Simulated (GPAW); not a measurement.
## Na2MoO4 (Fd-3m): the Na K absorption edge

Aim: the near-edge shape at the Na K edge of Na2MoO4 (Fd-3m), and what the core hole does to it.

Program: GPAW 26.7.0. Level of theory: X-ray absorption from dipole matrix elements to empty bands, plane-wave PAW LDA. Results are calculated unless marked as measured.

This is a report of a sequence of runs, with most program output left out.

### 1. The structure

The structure is cubic, space group Fd-3m (No. 227). The conventional cell has a = 9.109 Å, b = 9.109 Å, c = 9.109 Å, α = 90.00°, β = 90.00°, γ = 90.00°. Mo has 4 O at 1.77 Å nearest. Na has 6 O at 2.40 Å nearest. O has 1 Mo at 1.77 Å and 3 Na at 2.40 Å nearest. Farther neighbours and most contacts between anions are not listed.

### 2. Ground state of the crystal

The ground state comes first: it tells whether the system has a gap, which decides how the excited electron is treated.

Input file scf.py:

```python
import numpy as np
from ase import Atoms
from ase.parallel import parprint, paropen
from gpaw import GPAW, PW, FermiDirac, Mixer, MixerDif, setup_paths
from gpaw.test import gen
setup_paths.insert(0, '.')
gen('Na', name='nch1s', xcname='LDA', corehole=(1, 0, 0), write_xml=True)
from gpaw.mpi import world
world.barrier()

atoms = Atoms('Mo2Na4O8',
    cell=[[0, 4.55443967, 4.55443967],
     [4.55443967, 0, 4.55443967],
     [4.55443967, 4.55443967, 0]],
    scaled_positions=[[0.75, 0.75, 0.75],
     [0.5, 0.5, 0.5],
     [0.125, 0.625, 0.125],
     [0.125, 0.125, 0.625],
     [0.625, 0.125, 0.125],
     [0.125, 0.125, 0.125],
     [0.86229, 0.86229, 0.41313],
     [0.38771, 0.83687, 0.38771],
     [0.86229, 0.86229, 0.86229],
     [0.83687, 0.38771, 0.38771],
     [0.86229, 0.41313, 0.86229],
     [0.38771, 0.38771, 0.83687],
     [0.41313, 0.86229, 0.86229],
     [0.38771, 0.38771, 0.38771]],
    pbc=True)
atoms.calc = calc = GPAW(legacy_gpaw=True, mode=PW(500), xc='LDA', setups={2: 'nch1s'},
    kpts={'size': (5, 5, 5), 'gamma': True}, occupations=FermiDirac(0.05),
    charge=0, mixer=Mixer(0.1, 5, 50), maxiter=150,
    convergence={'density': 0.0001}, txt='scf.txt')
energy = atoms.get_potential_energy() + calc.get_reference_energy()
ef = calc.get_fermi_level()
out = dict(energy=energy, fermi=ef, forces=atoms.get_forces().tolist())
parprint(f'all-electron energy {energy:.4f} eV, Fermi level {ef:.4f} eV')
ev = np.array([[calc.get_eigenvalues(k, s) for k in range(len(calc.get_ibz_k_points()))] for s in range(calc.get_number_of_spins())])
out['homo'], out['lumo'], out['counts'] = ev[ev < ef].max(), ev[ev > ef].min(), sorted(set((ev < ef).sum((0, 2)).tolist()))
out['filled'] = (ev[:, 0] < ef).sum(1).tolist()
import json
with paropen('out.json', 'w') as f:
    json.dump(out, f)
```

Run with:

```console
OMP_NUM_THREADS=1 mpirun -n 4 gpaw python scf.py
```

Elapsed: 55 s, on 4 MPI ranks of Arm Neoverse V2, shared host; peak memory 0.32 GiB.

The mesh shows a gap of 4.38 eV, so the hole is first treated in a charged cell, without the excited electron.

### 3. Spectrum without a core hole, Na atom 3

Without a hole the spectrum is the empty density of states of the right symmetry on the absorber, weighted by matrix elements. It needs only the small cell and serves as the baseline. The data set with a hole of occupation 0 only carries the core orbital.

The absorber has 6 O at 2.40 Å (octahedral, site symmetry -3m).

Input file xas.py:

```python
import numpy as np
from ase import Atoms
from ase.parallel import parprint, paropen
from gpaw import GPAW, PW, FermiDirac, Mixer, MixerDif, setup_paths
from gpaw.test import gen
setup_paths.insert(0, '.')
gen('Na', name='nch1s', xcname='LDA', corehole=(1, 0, 0), write_xml=True)
from gpaw.mpi import world
world.barrier()

atoms = Atoms('Mo2Na4O8',
    cell=[[0, 4.55443967, 4.55443967],
     [4.55443967, 0, 4.55443967],
     [4.55443967, 4.55443967, 0]],
    scaled_positions=[[0.75, 0.75, 0.75],
     [0.5, 0.5, 0.5],
     [0.125, 0.625, 0.125],
     [0.125, 0.125, 0.625],
     [0.625, 0.125, 0.125],
     [0.125, 0.125, 0.125],
     [0.86229, 0.86229, 0.41313],
     [0.38771, 0.83687, 0.38771],
     [0.86229, 0.86229, 0.86229],
     [0.83687, 0.38771, 0.38771],
     [0.86229, 0.41313, 0.86229],
     [0.38771, 0.38771, 0.83687],
     [0.41313, 0.86229, 0.86229],
     [0.38771, 0.38771, 0.38771]],
    pbc=True)
atoms.calc = calc = GPAW(legacy_gpaw=True, mode=PW(500), xc='LDA', setups={2: 'nch1s'},
    kpts={'size': (5, 5, 5), 'gamma': True}, occupations=FermiDirac(0.02),
    charge=0, mixer=Mixer(0.1, 5, 50), maxiter=150,
    convergence={'density': 0.0001}, txt='scf.txt')
energy = atoms.get_potential_energy() + calc.get_reference_energy()
ef = calc.get_fermi_level()
out = dict(energy=energy, fermi=ef, forces=atoms.get_forces().tolist())
parprint(f'all-electron energy {energy:.4f} eV, Fermi level {ef:.4f} eV')
ev = np.array([[calc.get_eigenvalues(k, s) for k in range(len(calc.get_ibz_k_points()))] for s in range(calc.get_number_of_spins())])
out['homo'], out['lumo'], out['counts'] = ev[ev < ef].max(), ev[ev > ef].min(), sorted(set((ev < ef).sum((0, 2)).tolist()))
out['filled'] = (ev[:, 0] < ef).sum(1).tolist()

from ase.units import Ha
from gpaw.xas import dipole_matrix_elements
nb = int(calc.get_number_of_electrons() / 2) + 125
top, nb = nb, nb + 8 + nb // 12
nscf = calc.fixed_density(kpts={'size': (4, 4, 4), 'gamma': True}, nbands=nb,
    convergence={'bands': top, 'eigenstates': 1e-5}, maxiter=60, txt='nscf.txt')
cell = atoms.cell.array
ops = [cell.T @ U.T @ np.linalg.inv(cell.T) for U in nscf.wfs.kd.symmetry.op_scc]
filled = [52]  # bands filled in the ground state, by spin
E = np.arange(-25, 34, 0.1)
fwhm = np.interp(E, [4, 25], [0.9, 3.5])
Y, X, zero, highest = 0, 0, 1e9, 1e9
for spin in range(nscf.get_number_of_spins()):
    wfs = nscf.wfs
    A = dipole_matrix_elements(wfs.setups[2])
    eps = np.zeros((wfs.kd.nibzkpts, nb))
    d = np.zeros((3, A.shape[1], wfs.kd.nibzkpts, nb), complex)
    for kpt in wfs.kpt_u:
        if kpt.s == spin and 2 in kpt.P_ani:
            eps[kpt.k] = kpt.eps_n * Ha
            d[:, :, kpt.k] = (kpt.weight * wfs.nspins / 2) ** 0.5 * np.inner(A, kpt.P_ani[2])
    world.sum(eps)
    world.sum(d)
    T = np.einsum('amkn,bmkn->abkn', d, d.conj()).real
    T = sum(np.einsum('ai,ijkn,bj->abkn', R, T, R) for R in ops) / len(ops)
    empty = np.ones_like(eps, bool) & (np.arange(nb) >= filled[spin])
    zero, highest = min(zero, eps[empty].min()), min(highest, eps[:, top - 1].min())
    lines = [(eps, T, empty)] if spin == 0 else lines + [(eps, T, empty)]
for eps, T, empty in lines:
    f = np.einsum('aakn->akn', T).reshape(3, -1)
    x = eps.ravel() - zero
    w = np.interp(x, E, fwhm) / 2.35482
    g = np.exp(-0.5 * ((E[:, None] - x) / w) ** 2) / (w * (2 * np.pi) ** 0.5)
    Y = Y + (f * empty.ravel()) @ g.T
    X = X + (f * ~empty.ravel()) @ g.T
out.update(E=E.round(2).tolist(), xas=Y.tolist(), xes=X.tolist(), zero=zero, valid=highest - zero, nk=len(eps), nb=nb)
for i in range(0, len(E), 10):
    parprint(f'{E[i]:7.2f}', *(f'{v:10.3e}' for v in Y[:, i]))
import json
with paropen('out.json', 'w') as f:
    json.dump(out, f)
```

Run with:

```console
OMP_NUM_THREADS=1 mpirun -n 4 gpaw python xas.py
```

Elapsed: 2.5 min, on 4 MPI ranks; peak memory 0.47 GiB; 9.9 min of CPU time.

The Na K spectrum, Na atom 3, no core hole (energy from the lowest empty level; intensity scaled to a mean of 1 over the first 20 eV):

```
E (eV)  intensity
  -2.0       0.00
  -1.4       0.00
  -0.8       0.01
  -0.2       0.13
   0.4       0.18
   1.0       0.19
   1.6       0.38
   2.2       0.32
   2.8       0.21
   3.4       0.11
   4.0       0.29
   4.6       0.55
   5.2       0.72
   5.8       0.79
   6.4       0.82
   7.0       0.98
   7.6       1.06
   8.2       1.23
   8.8       1.27
   9.4       1.15
  10.0       0.99
  10.6       0.83
  11.2       0.82
  11.8       1.04
  12.4       1.42
  13.0       1.89
  13.6       2.30
  14.2       2.48
  14.8       2.36
  15.4       1.99
  16.0       1.55
  16.6       1.19
  17.2       0.94
  17.8       0.78
  18.4       0.72
  19.0       0.73
  19.6       0.80
  20.2       0.90
  20.8       1.01
  21.4       1.07
  22.0       1.06
  22.6       0.98
  23.2       0.87
  23.8       0.75
  24.4       0.66
  25.0       0.58
  25.6       0.53
  26.2       0.49
  26.8       0.47
  27.4       0.45
  28.0       0.44
  28.6       0.43
  29.2       0.43
  29.8       0.43
  30.4       0.44
  31.0       0.45
  31.6       0.47
```

Main maxima below 24 eV (height): 0.2 eV (0.20), 1.7 eV (0.39), 8.6 eV (1.28), 14.3 eV (2.49) and 21.6 eV (1.07). A K edge sees empty p states on the absorber.

The same matrix elements for filled bands give the Na K emission of Na atom 3 (ground-state approximation; energy from the lowest empty level, largest value 1):

```
E (eV)  emission
-24.00      0.28
-23.25      0.00
-22.50      0.00
-21.75      0.00
-21.00      0.00
-20.25      0.00
-19.50      0.01
-18.75      0.00
-18.00      0.00
-17.25      0.00
-16.50      0.00
-15.75      0.00
-15.00      0.00
-14.25      0.00
-13.50      0.00
-12.75      0.00
-12.00      0.00
-11.25      0.00
-10.50      0.00
 -9.75      0.00
 -9.00      0.00
 -8.25      0.00
 -7.50      0.00
 -6.75      0.00
 -6.00      0.00
 -5.25      0.00
 -4.50      0.00
 -3.75      0.00
 -3.00      0.00
 -2.25      0.00
 -1.50      0.00
 -0.75      0.00
  0.00      0.00
  0.75      0.00
  1.50      0.00
  2.25      0.00
  3.00      0.00
```

Emission maxima: -24.6 eV (1.00).

### 4. Reference energy of the cell

The photon energy needs a difference of total energies, so the cell and mesh of the coming hole run are first run without a hole.

scf.py: that of step 2 with these lines changed.

```diff
@@ -30,3 +30,3 @@
 atoms.calc = calc = GPAW(legacy_gpaw=True, mode=PW(500), xc='LDA', setups={2: 'nch1s'},
-    kpts={'size': (5, 5, 5), 'gamma': True}, occupations=FermiDirac(0.05),
+    kpts={'size': (4, 4, 4), 'gamma': True}, occupations=FermiDirac(0.02),
     charge=0, mixer=Mixer(0.1, 5, 50), maxiter=150,
```

Run with:

```console
OMP_NUM_THREADS=1 mpirun -n 4 gpaw python scf.py
```

Elapsed: 41 s, on 4 MPI ranks; peak memory 0.31 GiB.

Reference energy: -253962.323 eV with the cores included.

### 5. Spectrum with FCH, Na atom 3

The holes are 6.4 Å apart. In GPAW the data set carries the hole's charge, so charge=0 means a charged cell and charge=-1 a neutral one. The excited electron is left out and a uniform background balances the charge. After the field has converged, empty bands are computed with the density fixed and the dipole matrix elements are summed.

xas.py: that of step 3 with these lines changed.

```diff
@@ -6,3 +6,3 @@
 setup_paths.insert(0, '.')
-gen('Na', name='nch1s', xcname='LDA', corehole=(1, 0, 0), write_xml=True)
+gen('Na', name='fch1s', xcname='LDA', corehole=(1, 0, 1), write_xml=True)
 from gpaw.mpi import world
@@ -29,4 +29,4 @@
     pbc=True)
-atoms.calc = calc = GPAW(legacy_gpaw=True, mode=PW(500), xc='LDA', setups={2: 'nch1s'},
-    kpts={'size': (5, 5, 5), 'gamma': True}, occupations=FermiDirac(0.02),
+atoms.calc = calc = GPAW(legacy_gpaw=True, mode=PW(500), xc='LDA', setups={2: 'fch1s'},
+    kpts={'size': (4, 4, 4), 'gamma': True}, occupations=FermiDirac(0.02),
     charge=0, mixer=Mixer(0.1, 5, 50), maxiter=150,
@@ -50,3 +50,3 @@
 filled = [52]  # bands filled in the ground state, by spin
-E = np.arange(-25, 34, 0.1)
+E = np.arange(-6, 34, 0.1)
 fwhm = np.interp(E, [4, 25], [0.9, 3.5])
```

Run with:

```console
OMP_NUM_THREADS=1 mpirun -n 4 gpaw python xas.py
```

Elapsed: 2.2 min, on 4 MPI ranks; peak memory 0.45 GiB.

The Na K spectrum, Na atom 3, full core hole (charged cell) (energy from the lowest empty level; intensity scaled to a mean of 1 over the first 20 eV):

```
E (eV)  intensity
  -2.0       0.00
  -1.4       0.00
  -0.8       0.01
  -0.2       0.13
   0.4       0.26
   1.0       0.34
   1.6       0.67
   2.2       0.52
   2.8       0.30
   3.4       0.44
   4.0       1.12
   4.6       1.50
   5.2       1.85
   5.8       1.79
   6.4       1.66
   7.0       1.61
   7.6       1.68
   8.2       1.50
   8.8       1.08
   9.4       0.90
  10.0       0.89
  10.6       1.04
  11.2       1.41
  11.8       1.81
  12.4       2.01
  13.0       1.89
  13.6       1.45
  14.2       0.96
  14.8       0.64
  15.4       0.50
  16.0       0.45
  16.6       0.43
  17.2       0.42
  17.8       0.42
  18.4       0.44
  19.0       0.50
  19.6       0.58
  20.2       0.64
  20.8       0.67
  21.4       0.65
  22.0       0.57
  22.6       0.49
  23.2       0.41
  23.8       0.35
  24.4       0.32
  25.0       0.30
  25.6       0.29
  26.2       0.29
  26.8       0.29
  27.4       0.30
  28.0       0.31
  28.6       0.32
  29.2       0.34
  29.8       0.37
  30.4       0.40
  31.0       0.43
  31.6       0.46
```

Main maxima below 24 eV (height): 1.7 eV (0.68), 5.4 eV (1.90), 7.7 eV (1.68), 12.5 eV (2.02) and 20.8 eV (0.67). 

The hole costs E(hole) − E(ground) = 1071.00 eV, and the lowest empty level of the hole cell on the spectrum's mesh lies at 5.34 eV, which puts the zero at 1076.35 eV. One term is added: -11.92 eV, since the hole is spin-paired here and a spin-polarised one costs that much less in the free atom (computed apart). The photon energy is then 1064.42 eV. The tabulated edge of the element is 1070.8 eV. The functional and the charged cell's background leave an error in such absolute values: in the free atom LDA prices this hole 5.9 eV below PBE (computed apart), and PBE is itself good to a few eV.

### 6. Spectrum with HCH, Na atom 3

The holes are 6.4 Å apart. The data set carries half a charge, which charge=0 leaves uncompensated but for the background. Half a hole is Slater's transition state, a compromise that weakens the attraction. After the field has converged, empty bands are computed with the density fixed and the dipole matrix elements are summed.

Changed against the first core-hole run: core hole from full to half.

xas.py: that of step 5 with these lines changed.

```diff
@@ -6,3 +6,3 @@
 setup_paths.insert(0, '.')
-gen('Na', name='fch1s', xcname='LDA', corehole=(1, 0, 1), write_xml=True)
+gen('Na', name='hch1s', xcname='LDA', corehole=(1, 0, 0.5), write_xml=True)
 from gpaw.mpi import world
@@ -29,3 +29,3 @@
     pbc=True)
-atoms.calc = calc = GPAW(legacy_gpaw=True, mode=PW(500), xc='LDA', setups={2: 'fch1s'},
+atoms.calc = calc = GPAW(legacy_gpaw=True, mode=PW(500), xc='LDA', setups={2: 'hch1s'},
     kpts={'size': (4, 4, 4), 'gamma': True}, occupations=FermiDirac(0.02),
```

The job ended after 2.2 min (4 MPI ranks; peak memory 0.45 GiB).

```
E (eV)  first run  this run
  -2.0       0.00      0.00
  -1.0       0.00      0.00
   0.0       0.20      0.18
   1.0       0.34      0.24
   2.0       0.60      0.41
   3.0       0.28      0.17
   4.0       1.12      0.57
   5.0       1.74      0.95
   6.0       1.73      1.18
   7.0       1.61      1.29
   8.0       1.61      1.54
   9.0       0.99      1.28
  10.0       0.89      0.91
  11.0       1.27      1.00
  12.0       1.91      1.69
  13.0       1.89      2.33
  14.0       1.11      2.09
  15.0       0.58      1.25
  16.0       0.45      0.76
  17.0       0.42      0.60
  18.0       0.42      0.54
  19.0       0.50      0.60
  20.0       0.62      0.75
  21.0       0.67      0.86
  22.0       0.57      0.80
  23.0       0.43      0.62
  24.0       0.34      0.48
  25.0       0.30      0.40
  26.0       0.29      0.37
  27.0       0.29      0.36
  28.0       0.31      0.36
  29.0       0.34      0.37
  30.0       0.38      0.39
  31.0       0.43      0.43
  32.0       0.47      0.47
```

The scaled spectrum changes by 36 % r.m.s. The highest intensity below 16 eV goes from 12.5 eV (2.02) to 13.3 eV (2.38).

### 7. What the core hole does

Both curves are counted from their own zero, so only the shift of weight within the empty states shows.

```
E (eV)  no hole   FCH
  -2.0     0.00  0.00
  -1.0     0.00  0.00
   0.0     0.18  0.20
   1.0     0.19  0.34
   2.0     0.35  0.60
   3.0     0.16  0.28
   4.0     0.29  1.12
   5.0     0.67  1.74
   6.0     0.78  1.73
   7.0     0.98  1.61
   8.0     1.17  1.61
   9.0     1.24  0.99
  10.0     0.99  0.89
  11.0     0.80  1.27
  12.0     1.15  1.91
  13.0     1.89  1.89
  14.0     2.46  1.11
  15.0     2.26  0.58
  16.0     1.55  0.45
  17.0     1.01  0.42
  18.0     0.75  0.42
  19.0     0.73  0.50
  20.0     0.87  0.62
  21.0     1.04  0.67
  22.0     1.06  0.57
  23.0     0.91  0.43
  24.0     0.72  0.34
  25.0     0.58  0.30
  26.0     0.50  0.29
  27.0     0.46  0.29
  28.0     0.44  0.31
  29.0     0.43  0.34
  30.0     0.43  0.38
  31.0     0.45  0.43
  32.0     0.48  0.47
```

With each curve scaled to its own mean, the area from −2 to 6 eV with the hole is 5.2 against 2.3, and the centre of weight from −1 to 20 eV moves by -2.5 eV: the hole pulls the absorber's empty states down.

### 8. Outcome

* absorber and edge: Na K, atom 3 of the ground-state input (counted from 1)
* surroundings: 6 O at 2.40 Å (octahedral, site symmetry -3m)
* highest intensity below 16 eV: 12.5 eV above the zero, height 2.02
* photon energy of the zero, with the added terms: 1064.4 eV (raw 1076.3 eV; LDA puts this hole about 6 eV below PBE, itself good to a few eV)

In words: The Na K edge of atom 3, with 6 O at 2.40 Å (octahedral, site symmetry -3m), has its highest intensity of the first 16 eV at 12.5 eV above the zero, near 1077 eV in photon energy (LDA puts this hole about 6 eV below PBE, itself good to a few eV), 2.0 times the mean level of the first 20 eV (Gaussian full width 0.9 eV up to 4 eV, rising linearly to 3.5 eV at 25 eV). With each curve scaled to its own mean, the area from −2 to 6 eV with the hole is 5.2 against 2.3, and the centre of weight from −1 to 20 eV moves by -2.5 eV: the hole pulls the absorber's empty states down. Changing the core hole from full to half alters the shape by 36 % r.m.s., so the choice matters here. The holes are only 6.4 Å apart, so the shape is probably not converged with cell size; no larger cell was run here. The mesh is coarse (0.30 Å⁻¹ between points), so small maxima may be mesh ripples. The structure is a published determination, not relaxed.

[Logs are printed without paths, hosts, clocks, repeated set-up lines and the standing remarks that a program may print on its own settings, such as how far it seeks lower states.]

[Hosts, paths, dates, database ids (printed as entryN), source tags and the programs' standing remarks are cut or masked in the printed files.]

[Lists of maxima count a maximum above −3 eV only where it reaches 4 % of the highest in the window and stands out from its surroundings by 2 % of it (1.5 % where it reaches 55 %); shoulders and weaker maxima are passed over, and of the rest the first, up to two pre-edge ones and the few strongest are named.]
